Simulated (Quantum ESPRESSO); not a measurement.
# The (211) face of bcc Li (12-atom slab): surface electronic structure, part 5 of 7

Aim: the bands that angle-resolved photoemission would see on the (211) face of bcc Li (12-atom slab), and the vacuum level.

Quantum ESPRESSO 7.5; DFT, PBEsol, plane waves, ultrasoft GBRV pseudopotentials, scalar-relativistic.

So far, work function, upper face (eV): step 7 (planar potential and vacuum level) 2.99.

**8. Projected DOS and spectra**

projwfc.x splits the states by atom and shell, which the spectra need, since each shell has its own cross section.

The input, projwfc.in:

```
&projwfc
  prefix = 'pes'
  outdir = './tmp'
  filpdos = 'pes'
  ngauss = 0
  degauss = 0.01102
  DeltaE = 0.05
  Emin = -30.66
  Emax = 11.34
/
```

Launch:

```console
$ OMP_NUM_THREADS=1 mpirun -n 4 projwfc.x -in projwfc.in > projwfc.out
```

The program printed:

```text
[banner, memory and clock lines left out]
Program PROJWFC v.7.5 starts

          URL

     ./tmp/pes.save/

     IMPORTANT: XC functional enforced from input :
     Exchange-correlation= PBESOL
                           (   1   4  10   8   0   0   0)
     Any further DFT definition will be discarded
     Please, verify this is what you really want

     negative rho (up, down):  1.151E-06 0.000E+00

     Gaussian broadening (read from input): ngauss,degauss=   0    0.011020

     Calling projwave ....
     one sub-group per band group will be used

     linear algebra parallelized on   4 procs

  Problem Sizes
  natomwfc =           60
  nx       =           30
  nbnd     =           34
  nkstot   =          202
  npwx     =         3239
  nkb      =          108

     Atomic states used for projection
     (read from pseudopotential files):

     state #   1: atom   1 (Li ), wfc  1 (l=0 m= 1)
     state #   2: atom   1 (Li ), wfc  2 (l=0 m= 1)
     state #   3: atom   1 (Li ), wfc  3 (l=1 m= 1)
     state #   4: atom   1 (Li ), wfc  3 (l=1 m= 2)
     state #   5: atom   1 (Li ), wfc  3 (l=1 m= 3)
     state #   6: atom   2 (Li ), wfc  1 (l=0 m= 1)
     state #   7: atom   2 (Li ), wfc  2 (l=0 m= 1)
     state #   8: atom   2 (Li ), wfc  3 (l=1 m= 1)
     state #   9: atom   2 (Li ), wfc  3 (l=1 m= 2)
     state #  10: atom   2 (Li ), wfc  3 (l=1 m= 3)
     state #  11: atom   3 (Li ), wfc  1 (l=0 m= 1)
     state #  12: atom   3 (Li ), wfc  2 (l=0 m= 1)
     state #  13: atom   3 (Li ), wfc  3 (l=1 m= 1)
     state #  14: atom   3 (Li ), wfc  3 (l=1 m= 2)
     state #  15: atom   3 (Li ), wfc  3 (l=1 m= 3)
     state #  16: atom   4 (Li ), wfc  1 (l=0 m= 1)
[...]
state #  53: atom  11 (Li ), wfc  3 (l=1 m= 1)
     state #  54: atom  11 (Li ), wfc  3 (l=1 m= 2)
     state #  55: atom  11 (Li ), wfc  3 (l=1 m= 3)
     state #  56: atom  12 (Li ), wfc  1 (l=0 m= 1)
     state #  57: atom  12 (Li ), wfc  2 (l=0 m= 1)
     state #  58: atom  12 (Li ), wfc  3 (l=1 m= 1)
     state #  59: atom  12 (Li ), wfc  3 (l=1 m= 2)
     state #  60: atom  12 (Li ), wfc  3 (l=1 m= 3)

 k =   0.0000000000  0.0000000000  0.0000000000
==== e(   1) =   -47.56139 eV ====
     psi = 0.491*[#   1]+0.491*[#  56]+0.003*[#   8]+0.003*[#  53]+0.003*[#  13]
          +0.003*[#  48]+0.002*[#   7]+0.002*[#  52]
    |psi|^2 = 1.000
==== e(   2) =   -47.56139 eV ====
     psi = 0.491*[#   1]+0.491*[#  56]+0.003*[#   8]+0.003*[#  53]+0.003*[#  13]
          +0.003*[#  48]+0.002*[#   7]+0.002*[#  52]
    |psi|^2 = 1.000
==== e(   3) =   -46.89163 eV ====
     psi = 0.488*[#   6]+0.488*[#  51]+0.002*[#  18]+0.002*[#  43]+0.002*[#  13]
          +0.002*[#  48]+0.002*[#   2]+0.002*[#   3]+0.002*[#  57]+0.002*[#  58]
          +0.001*[#  12]+0.001*[#  47]
    |psi|^2 = 1.000
==== e(   4) =   -46.89163 eV ====
     psi = 0.488*[#   6]+0.488*[#  51]+0.003*[#  18]+0.003*[#  43]+0.002*[#  13]
          +0.002*[#  48]+0.002*[#   2]+0.002*[#   3]+0.002*[#  57]+0.002*[#  58]
          +0.001*[#  12]+0.001*[#  47]
    |psi|^2 = 1.000
==== e(   5) =   -46.73259 eV ====
     psi = 0.229*[#  26]+0.229*[#  31]+0.165*[#  21]+0.165*[#  36]+0.081*[#  16]
          +0.081*[#  41]+0.005*[#  11]+0.005*[#  46]+0.004*[#  27]+0.004*[#  32]
          +0.004*[#  18]+0.004*[#  43]+0.003*[#  22]+0.003*[#  37]+0.003*[#  13]
          +0.003*[#  48]+0.002*[#  23]+0.002*[#  38]+0.002*[#  17]+0.002*[#  42]
          +0.001*[#  12]+0.001*[#  47]
    |psi|^2 = 1.000
==== e(   6) =   -46.72812 eV ====
     psi = 0.229*[#  16]+0.229*[#  41]+0.198*[#  21]+0.198*[#  36]+0.036*[#  26]
          +0.036*[#  31]+0.014*[#  11]+0.014*[#  46]+0.012*[#  28]+0.012*[#  33]
          +0.004*[#  13]+0.004*[#  48]+0.002*[#  23]+0.002*[#  38]+0.002*[#   8]
          +0.002*[#  53]+0.001*[#  12]+0.001*[#  47]
    |psi|^2 = 1.000
==== e(   7) =   -46.72269 eV ====
     psi = 0.297*[#  16]+0.297*[#  41]+0.162*[#  26]+0.162*[#  31]+0.016*[#  11]
          +0.016*[#  46]+0.009*[#  23]+0.009*[#  38]+0.005*[#  21]+0.005*[#  36]
          +0.004*[#  28]+0.004*[#  33]+0.002*[#   8]+0.002*[#  53]+0.002*[#  13]
          +0.002*[#  48]
    |psi|^2 = 1.000
==== e(   8) =   -46.71882 eV ====
     psi = 0.245*[#  21]+0.245*[#  36]+0.234*[#  16]+0.234*[#  41]+0.008*[#  26]
          +0.008*[#  31]+0.004*[#  11]+0.004*[#  46]+0.002*[#  18]+0.002*[#  43]
          +0.001*[#  22]+0.001*[#  23]+0.001*[#  28]+0.001*[#  33]+0.001*[#  37]
          +0.001*[#  38]+0.001*[#   8]+0.001*[#  53]+0.001*[#  17]+0.001*[#  42]

    |psi|^2 = 1.000
==== e(   9) =   -46.71778 eV ====
     psi = 0.448*[#  26]+0.448*[#  31]+0.040*[#  21]+0.040*[#  36]+0.004*[#  16]
          +0.004*[#  41]+0.003*[#  27]+0.003*[#  32]+0.003*[#  11]+0.003*[#  46]
          +0.001*[#  18]+0.001*[#  43]
    |psi|^2 = 1.000
==== e(  10) =   -46.71732 eV ====
     psi = 0.316*[#  21]+0.316*[#  36]+0.089*[#  26]+0.089*[#  31]+0.089*[#  16]
          +0.089*[#  41]+0.002*[#  22]+0.002*[#  37]
    |psi|^2 = 1.000
==== e(  11) =   -46.70474 eV ====
     psi = 0.466*[#  11]+0.466*[#  46]+0.020*[#  16]+0.020*[#  41]+0.002*[#  18]
          +0.002*[#  43]+0.002*[#  21]+0.002*[#  36]+0.002*[#   3]+0.002*[#  58]
          +0.001*[#  23]+0.001*[#  38]+0.001*[#   8]+0.001*[#  17]+0.001*[#  42]
          +0.001*[#  53]
    |psi|^2 = 1.000
==== e(  12) =   -46.70473 eV ====
     psi = 0.466*[#  11]+0.466*[#  46]+0.020*[#  16]+0.020*[#  41]+0.003*[#  21]
          +0.003*[#  36]+0.002*[#  18]+0.002*[#  43]+0.002*[#   3]+0.002*[#  58]
          +0.001*[#   8]+0.001*[#  17]+0.001*[#  42]+0.001*[#  53]
    |psi|^2 = 1.000
==== e(  13) =    -4.07156 eV ====
     psi = 0.127*[#  27]+0.127*[#  32]+0.115*[#  22]+0.115*[#  37]+0.092*[#  17]
[...]
+0.001*[#   6]+0.001*[#  51]
    |psi|^2 = 1.000
==== e(  14) =    -3.84708 eV ====
     psi = 0.107*[#  12]+0.107*[#  47]+0.090*[#   7]+0.090*[#  52]+0.087*[#  17]
[...]
+0.001*[#   1]+0.001*[#  56]
    |psi|^2 = 1.000
==== e(  15) =    -3.46354 eV ====
     psi = 0.087*[#   7]+0.087*[#  52]+0.078*[#   2]+0.078*[#  57]+0.073*[#  18]
[...]
+0.001*[#  21]+0.001*[#  36]
    |psi|^2 = 0.999
==== e(  16) =    -2.91576 eV ====
     psi = 0.106*[#  13]+0.106*[#  48]+0.088*[#   2]+0.088*[#  57]+0.075*[#  28]
[...]
+0.002*[#  47]+0.002*[#  58]+0.001*[#  26]+0.001*[#  31]
    |psi|^2 = 0.999
[...]
+0.003*[#  12]+0.003*[#  47]+0.001*[#   6]+0.001*[#  51]
[...]
+0.010*[#   4]+0.010*[#  59]+0.004*[#   5]+0.004*[#  60]
[...]
+0.005*[#  29]+0.005*[#  34]+0.002*[#  30]+0.002*[#  35]
[...]
+0.001*[#  12]+0.001*[#  47]
[...]
+0.002*[#  19]+0.002*[#  44]
[...]
+0.001*[#  14]+0.001*[#  49]
[...]
+0.018*[#  13]+0.018*[#  48]+0.006*[#   7]+0.006*[#  52]
[...]
+0.003*[#  24]+0.003*[#  39]+0.001*[#  25]+0.001*[#  40]
[...]
+0.003*[#  42]
[...]
+0.003*[#   2]+0.003*[#  57]+0.002*[#  28]+0.002*[#  33]
[...]
+0.005*[#  27]+0.005*[#  32]+0.002*[#  18]+0.002*[#  43]
[...]
+0.001*[#   3]+0.001*[#  58]
[...]
+0.004*[#  33]+0.004*[#  17]+0.004*[#  42]
[...]
+0.002*[#  27]+0.002*[#  32]+0.002*[#  38]
[...]
k =   0.0000000000  0.1122682224  0.0000000000
[...]
+0.003*[#  48]+0.002*[#   7]+0.002*[#  52]
[...]
+0.003*[#  48]+0.002*[#   7]+0.002*[#  52]
[...]
+0.001*[#  12]+0.001*[#  47]
[...]
+0.001*[#  12]+0.001*[#  47]
[...]
+0.001*[#  30]+0.001*[#  35]+0.001*[#  12]
[...]
+0.002*[#  53]+0.001*[#  12]+0.001*[#  47]
[...]
+0.001*[#  48]
[...]
+0.001*[#  27]+0.001*[#  32]
[...]
+0.001*[#  53]
[...]
+0.001*[#   8]+0.001*[#  17]+0.001*[#  42]+0.001*[#  53]
[...]
+0.001*[#   6]+0.001*[#  51]
[...]
+0.001*[#   1]+0.001*[#  56]
[...]
+0.001*[#  46]+0.001*[#  10]+0.001*[#  55]
[...]
+0.001*[#  50]+0.001*[#  56]+0.001*[#  17]+0.001*[#  42]
[...]
+0.001*[#  51]
[...]
+0.001*[#  37]
[...]
+0.001*[#  47]+0.001*[#  20]+0.001*[#  45]
[...]
+0.003*[#  12]+0.003*[#  47]+0.003*[#  30]+0.003*[#  35]
[...]
+0.002*[#  50]
[...]
+0.001*[#  40]
[...]
+0.003*[#  15]+0.003*[#  50]+0.001*[#  10]+0.001*[#  55]
[...]
+0.002*[#  55]
[...]
+0.001*[#  32]+0.001*[#  50]+0.001*[#  20]+0.001*[#  45]
[...]
+0.002*[#  38]+0.001*[#  22]+0.001*[#  37]
[...]
k =   0.0000000000  0.2245364448  0.0000000000
[...]
+0.001*[#  55]+0.001*[#  57]+0.001*[#  12]+0.001*[#  47]
[...]
+0.001*[#  55]+0.001*[#  57]+0.001*[#  12]+0.001*[#  47]
[...]
+0.001*[#  48]
[...]
+0.001*[#  42]
[...]
+0.001*[#  53]
[...]
+0.001*[#  56]
[...]
+0.002*[#  58]
[...]
+0.001*[#  27]+0.001*[#  32]+0.001*[#  42]
[...]
+0.001*[#  49]+0.001*[#  22]+0.001*[#  37]
[...]
+0.003*[#  57]+0.002*[#  29]+0.002*[#  34]
[...]
+0.002*[#  44]
[...]
k =   0.0000000000  0.3368046672  0.0000000000
[...]
k =   0.0000000000  0.4490728896  0.0000000000
[...]
+0.002*[#  45]+0.002*[#  13]+0.002*[#  48]
[...]
+0.003*[#  53]
[...]
+0.002*[#  47]
[...]
k =   0.0000000000  0.5613411120  0.0000000000
[...]
+0.001*[#  43]
[...]
+0.002*[#  50]+0.001*[#  13]+0.001*[#  48]
[...]
+0.001*[#  35]+0.001*[#  15]+0.001*[#  50]
[...]
+0.001*[#  44]+0.001*[#  29]+0.001*[#  34]
[...]
+0.001*[#  39]
[...]
+0.001*[#  10]+0.001*[#  55]
[...]
+0.001*[#   6]+0.001*[#  51]
[...]
+0.033*[#  32]+0.032*
[... cut ...]
.033*[#  60]+0.024*[#  24]+0.024*[#  39]
[...]
+0.001*[#  18]+0.001*[#  43]
[...]
k =  -0.5000000000 -0.7552586442  0.0000000000
[...]
+0.001*[#  43]
[...]
+0.002*[#  49]+0.001*[#  13]+0.001*[#  48]
[...]
+0.001*[#  33]+0.001*[#  35]
[...]
+0.001*[#  40]
[...]
+0.001*[#  23]+0.001*[#  38]+0.001*[#  58]
[...]
+0.001*[#  58]+0.001*[#  23]+0.001*[#  38]
[...]
+0.001*[#   6]+0.001*[#  51]
[...]
+0.002*[#  21]+0.002*[#  36]+0.001*[#   1]+0.001*[#  56]
[...]
+0.001*[#  17]+0.001*[#  25]+0.001*[#  40]+0.001*[#  42]
[...]
+0.002*[#  51]
[...]
+0.002*[#  51]
[...]
+0.001*[#  45]+0.001*[#  51]+0.001*[#   1]+0.001*[#  56]
[...]
+0.001*[#  20]+0.001*[#  45]
[...]
+0.002*[#  15]+0.002*[#  50]+0.002*[#  27]+0.002*[#  32]
[...]
+0.002*[#  32]+0.002*[#  47]+0.002*[#  17]+0.002*[#  42]
[...]
+0.002*[#  25]+0.002*[#  40]
[...]
|psi|^2 = 0.990
==== e(  26) =     1.24912 eV ====
     psi = 0.173*[#   3]+0.173*[#  58]+0.088*[#   5]+0.088*[#  60]+0.050*[#   2]
[...]
+0.001*[#  22]+0.001*[#  27]+0.001*[#  32]+0.001*[#  37]
    |psi|^2 = 0.988
==== e(  27) =     2.71183 eV ====
     psi = 0.061*[#  15]+0.061*[#  50]+0.059*[#   3]+0.059*[#  58]+0.058*[#  25]
[...]
+0.001*[#  42]+0.001*[#  13]+0.001*[#  48]
    |psi|^2 = 0.776
==== e(  28) =     3.05297 eV ====
     psi = 0.058*[#   5]+0.058*[#  60]+0.044*[#  20]+0.044*[#  45]+0.043*[#  30]
[...]
|psi|^2 = 0.814
==== e(  29) =     3.33033 eV ====
     psi = 0.048*[#   3]+0.048*[#  58]+0.026*[#  30]+0.026*[#  35]+0.024*[#  23]
[...]
|psi|^2 = 0.526
==== e(  30) =     3.47409 eV ====
     psi = 0.032*[#  30]+0.032*[#  35]+0.029*[#   3]+0.029*[#  58]+0.028*[#  25]
[...]
+0.003*[#  10]+0.003*[#  55]+0.002*[#   7]+0.002*[#  52]
    |psi|^2 = 0.530
==== e(  31) =     3.91381 eV ====
     psi = 0.082*[#  10]+0.082*[#  55]+0.073*[#  20]+0.073*[#  45]+0.036*[#   4]
[...]
+0.002*[#  25]+0.002*[#  40]+0.001*[#  22]+0.001*[#  37]
    |psi|^2 = 0.729
==== e(  32) =     4.50886 eV ====
     psi = 0.074*[#  15]+0.074*[#  50]+0.045*[#  25]+0.045*[#  40]+0.028*[#   3]
[...]
+0.006*[#  13]+0.006*[#  48]+0.006*[#  24]+0.006*[#  39]+0.005*[#  14]
          +0.005*[#  49]+0.004*[#   9]+0.004*[#  29]+0.004*[#  34]+0.004*[#  54]
          +0.003*[#  17]+0.003*[#  27]+0.003*[#  32]+0.003*[#  42]+0.003*[#  19]
          +0.003*[#  44]+0.002*[#   4]+0.002*[#  59]+0.002*[#  30]+0.002*[#  35]
          +0.001*[#  10]+0.001*[#  55]
    |psi|^2 = 0.538
==== e(  33) =     4.73124 eV ====
     psi = 0.041*[#  30]+0.041*[#  35]+0.039*[#  10]+0.039*[#  55]+0.029*[#  25]
          +0.029*[#  40]+0.027*[#   3]+0.027*[#  58]+0.023*[#   4]+0.023*[#  59]
          +0.020*[#  29]+0.020*[#  34]+0.017*[#  12]+0.017*[#  47]+0.015*[#  13]
          +0.015*[#  48]+0.014*[#   5]+0.014*[#  60]+0.014*[#  28]+0.014*[#  33]
          +0.013*[#  19]+0.013*[#  44]+0.012*[#  24]+0.012*[#  39]+0.012*[#  20]
          +0.012*[#  4
```

It took 8.1 s on 4 MPI ranks of Intel Xeon Platinum 8488C (Sapphire Rapids), shared host; 33 s of CPU time.

This step gave:

* share of occupied states in no projected shell: 0.0015 of the occupied states in the window
* DOS at the Fermi level: 6.178 states/eV/cell

The DOS has structure finer than the step of the table below, so its rows give means over 0.5 eV, whole bins alone (the curve runs from -5.28 to 3.62 eV). Peaks (eV: height): total 0.32: 7.46, 3.42: 9.94; Li 2p 0.32: 6.85, 3.42: 5.94; Li 2s -2.68: 1.24, 3.32: 2.90.

Table of DOS by E, zero at the Fermi level; means over each step; values in states/eV/cell:

| E (eV) | total | Li 2p | Li 2s |
| --- | --- | --- | --- |
| -4.0 | 2.1e-4 | 1.9e-5 | 2.0e-4 |
| -3.5 | 0.321 | 0.0578 | 0.263 |
| -3.0 | 1.64 | 0.600 | 1.04 |
| -2.5 | 2.54 | 1.37 | 1.17 |
| -2.0 | 3.26 | 2.11 | 1.14 |
| -1.5 | 3.87 | 2.81 | 1.06 |
| -1.0 | 4.38 | 3.44 | 0.937 |
| -0.5 | 5.12 | 4.25 | 0.853 |
| 0.0 | 6.21 | 5.48 | 0.715 |
| 0.5 | 6.93 | 6.43 | 0.481 |
| 1.0 | 6.14 | 5.68 | 0.435 |
| 1.5 | 5.40 | 4.93 | 0.433 |
| 2.0 | 3.90 | 3.60 | 0.238 |
| 2.5 | 2.75 | 2.52 | 0.127 |
| 3.0 | 5.26 | 3.32 | 1.18 |

Sums over each group's atoms; a table of it gives point samples, which can step over narrow peaks. The DOS of the group by E, zero at the Fermi level; 7 of 10 lines; values in states/eV:

| E (eV) | other layers: Li 2p | middle: Li 2p | other layers: Li 2s | layer 2: Li 2p | layer 3: Li 2p | layer 1: Li 2p | middle: Li 2s |
| --- | --- | --- | --- | --- | --- | --- | --- |
| -5.23 | 0 | 0 | 0 | 0 | 0 | 0 | 0 |
| -4.83 | 0 | 0 | 0 | 0 | 0 | 0 | 0 |
| -4.43 | 0 | 0 | 0 | 0 | 0 | 0 | 0 |
| -3.83 | 8.5e-6 | 1.7e-6 | 9.5e-5 | 1.6e-6 | 1.3e-6 | 1.3e-6 | 4.5e-5 |
| -3.43 | 0.0342 | 0.0119 | 0.201 | 0.00449 | 0.00459 | 0.00353 | 0.0910 |
| -3.03 | 0.319 | 0.130 | 0.659 | 0.0353 | 0.0395 | 0.0273 | 0.161 |
| -2.63 | 0.769 | 0.204 | 0.683 | 0.0800 | 0.108 | 0.0580 | 0.213 |
| -2.23 | 1.06 | 0.336 | 0.674 | 0.142 | 0.187 | 0.0835 | 0.184 |
| -1.63 | 1.48 | 0.454 | 0.612 | 0.236 | 0.277 | 0.137 | 0.148 |
| -1.23 | 1.85 | 0.527 | 0.582 | 0.299 | 0.332 | 0.182 | 0.146 |
| -0.83 | 2.26 | 0.608 | 0.523 | 0.355 | 0.345 | 0.242 | 0.142 |
| -0.43 | 2.50 | 0.730 | 0.460 | 0.403 | 0.333 | 0.323 | 0.113 |
| -0.03 | 3.10 | 0.873 | 0.418 | 0.488 | 0.399 | 0.469 | 0.0920 |
| 0.57 | 3.66 | 0.984 | 0.245 | 0.57 | 0.501 | 0.62 | 0.0545 |
| 0.97 | 3.29 | 0.882 | 0.222 | 0.463 | 0.408 | 0.713 | 0.0388 |
| 1.37 | 2.97 | 0.652 | 0.269 | 0.384 | 0.295 | 0.913 | 0.0277 |
| 1.77 | 2.38 | 0.500 | 0.164 | 0.312 | 0.229 | 0.769 | 0.0182 |
| 2.17 | 1.83 | 0.403 | 0.113 | 0.286 | 0.196 | 0.584 | 0.0113 |
| 2.77 | 1.33 | 0.324 | 0.0928 | 0.179 | 0.164 | 0.335 | 0.0124 |
| 3.17 | 2.55 | 0.768 | 1.39 | 0.299 | 0.328 | 0.532 | 0.492 |
| 3.57 | 3.25 | 0.900 | 1.51 | 0.409 | 0.452 | 0.646 | 0.407 |

This run's widths, added to any smearing of the DOS itself: Gaussian 0.6 eV, Lorentzian 0.2 eV. Table of intensity by binding energy, zero at the Fermi level; values in % of the maximum within 13 eV:

| binding energy (eV) | 21.2 eV | 150 eV | 1486.7 eV | 2150 eV | 5950 eV |
| --- | --- | --- | --- | --- | --- |
| -1.25 | 2.04 | 1.85 | 1.68 | 1.67 | 1.66 |
| -1.00 | 2.83 | 2.53 | 2.28 | 2.27 | 2.25 |
| -0.75 | 4.57 | 3.99 | 3.54 | 3.52 | 3.48 |
| -0.50 | 9.82 | 8.28 | 7.19 | 7.14 | 7.06 |
| -0.25 | 24.7 | 20.4 | 17.5 | 17.4 | 17.2 |
| 0.00 | 51.8 | 43.0 | 36.8 | 36.5 | 36.1 |
| 0.25 | 78.8 | 66.9 | 57.7 | 57.3 | 56.6 |
| 0.50 | 93.7 | 82.5 | 71.9 | 71.4 | 70.6 |
| 0.75 | 98.6 | 89.8 | 79.6 | 79.1 | 78.3 |
| 1.00 | 99.5 | 93.6 | 84.6 | 84.1 | 83.4 |
| 1.25 | 99.9 | 96.8 | 89.2 | 88.8 | 88.2 |
| 1.50 | 99.6 | 99.0 | 93.1 | 92.7 | 92.2 |
| 1.75 | 98.3 | 99.7 | 96.1 | 95.8 | 95.4 |
| 2.00 | 96.7 | 99.9 | 98.8 | 98.6 | 98.4 |
| 2.25 | 93.7 | 98.3 | 100.0 | 100.0 | 99.9 |
| 2.50 | 88.4 | 93.7 | 98.7 | 98.8 | 99.0 |
| 2.75 | 80.0 | 85.1 | 93.3 | 93.6 | 94.1 |
| 3.00 | 65.8 | 69.8 | 80.1 | 80.5 | 81.2 |
| 3.25 | 45.7 | 48.0 | 57.6 | 58.1 | 58.8 |
| 3.50 | 25.1 | 26.1 | 32.3 | 32.6 | 33.1 |
| 3.75 | 11.2 | 11.6 | 14.3 | 14.5 | 14.7 |
| 4.00 | 5.03 | 5.16 | 6.13 | 6.18 | 6.25 |
| 4.25 | 2.86 | 2.93 | 3.31 | 3.33 | 3.35 |
| 4.50 | 1.99 | 2.03 | 2.23 | 2.24 | 2.25 |
| 4.75 | 1.52 | 1.55 | 1.67 | 1.68 | 1.68 |
| 5.00 | 1.22 | 1.24 | 1.32 | 1.33 | 1.33 |
| 5.25 | 1.01 | 1.02 | 1.08 | 1.08 | 1.09 |

Maxima picked by a test of local sharpness, so broad peaks and shoulders can be missing; peaks within 0.45 eV of a curve's cut are left out. Valence peaks, by row:

| photon energy (eV) | binding energy (eV) | height (% of the maximum within 13 eV) | main shell | its share (%) |
| --- | --- | --- | --- | --- |
| 21.2 | 1.351 | 100 | Li 2s | 73.48 |
| 150 | 1.951 | 100 | Li 2s | 97.1 |
| 1487 | 2.251 | 100 | Li 2s | 99.82 |
| 2150 | 2.251 | 100 | Li 2s | 99.9 |
| 5950 | 2.301 | 100 | Li 2s | 99.96 |

Sums over each group's atoms; left-over states aren't shared out by site. Site centres, by row:

| group | element | shell | occupied states | centre of occupied part (eV) | centre up to the window's top (eV) |
| --- | --- | --- | --- | --- | --- |
| layer 1 | Li | 2s | 0.3569 | -1.443 | 0.2424 |
| layer 1 | Li | 2p | 0.5365 | -0.9888 | 1.223 |
| layer 2 | Li | 2s | 0.2975 | -1.777 | 0.02448 |
| layer 2 | Li | 2p | 0.762 | -1.079 | 0.6211 |
| layer 3 | Li | 2s | 0.2632 | -1.951 | -0.006458 |
| layer 3 | Li | 2p | 0.7802 | -1.2 | 0.5204 |
| middle | Li | 2s | 0.5296 | -1.888 | 0.1027 |
| middle | Li | 2p | 1.469 | -1.174 | 0.5997 |
| other layers | Li | 2s | 1.973 | -1.801 | 0.1159 |
| other layers | Li | 2p | 5.02 | -1.144 | 0.704 |

[end of part 5 of 7]

[Logs are printed without paths, hosts, clocks, repeated set-up lines and the standing remarks that a program may print on its own settings, such as how far it seeks lower states.]

[Hosts, paths, dates, database ids (printed as entryN), source tags and the programs' standing remarks are cut or masked in the printed files.]

[Maps of the electrostatic potential energy from the unnamed code leave out the sawtooth potential of an applied field or a dipole correction, so their vacuum need not be flat; work functions include it.]
